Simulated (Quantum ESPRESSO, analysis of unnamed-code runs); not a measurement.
Entries from a set of simulations; values are calculated unless marked as measured.

## LiBr (Fm-3m):H_i (+1), modes by finite differences (Quantum ESPRESSO)

The cell holds 55 atoms: 27 Li, 27 Br and 1 H. Cell: a = 11.682 Å, b = 11.682 Å, c = 11.682 Å, α = 60.0°, β = 60.0°, γ = 60.0°. It derives from LiBr. Nearest the centre at fractional (0.417, 0.583, 0.583): Br28 at 1.26 Å, H55 at 1.31 Å, Li35 at 1.71 Å, Br16 at 2.76 Å, Br34 at 3.08 Å, Br12 at 3.09 Å, Br30 at 3.14 Å, Li51 at 3.19 Å. The cell carries charge +1.

```yaml
method: Quantum ESPRESSO plane-wave DFT, PBE, JTH 2.0 PBE potentials; relaxation of all atoms of a defect supercell at fixed charge in a uniform background (and 2 further levels or steps)
program: Quantum ESPRESSO 7.5 and analysis of the unnamed code runs 0.2.0
settings_of_one_run: cutoff 544.228 eV, 143 bands, potential files Li: Li.GGA_PBE-JTH.UPF, Br: Br.GGA_PBE-JTH.UPF, H: H.GGA_PBE-JTH.UPF, valence Li: 3.0, Br: 7.0, H: 1.0 e, potential kinds Li: paw, Br: paw, H: paw
cost: 31 runs, 32 min in all on 4 MPI ranks of Arm Neoverse V2, shared host (the runs of this entry)
notes: The cell carries charge +1 in a uniform background. The program’s warnings: negative rho. Limits: harmonic modes at zero temperature, one cell at the zone centre, and PBE’s own bond lengths, which move frequencies by a few per cent; hydrogen in a bridge or a short hydrogen bond is strongly anharmonic, and modes on the outer displaced atoms depend on the cut.
atoms_displaced: 5
highest_modes: 986, 773, 646, 287 cm⁻¹
highest_mode_lies_on: H55, share 0.98
```

The highest mode lies at 986 cm⁻¹, with a share of 0.98 on H55. In the relaxed cell the nearest neighbours of H55 are Br16 at 1.70 Å, Br28 at 1.71 Å and Li33 at 2.36 Å.

[Logs are printed without paths, hosts, clocks, repeated set-up lines and the standing remarks that a program may print on its own settings, such as how far it seeks lower states.]

[Hosts, paths, dates, database ids (printed as entryN), source tags and the programs' standing remarks are cut or masked in the printed files.]
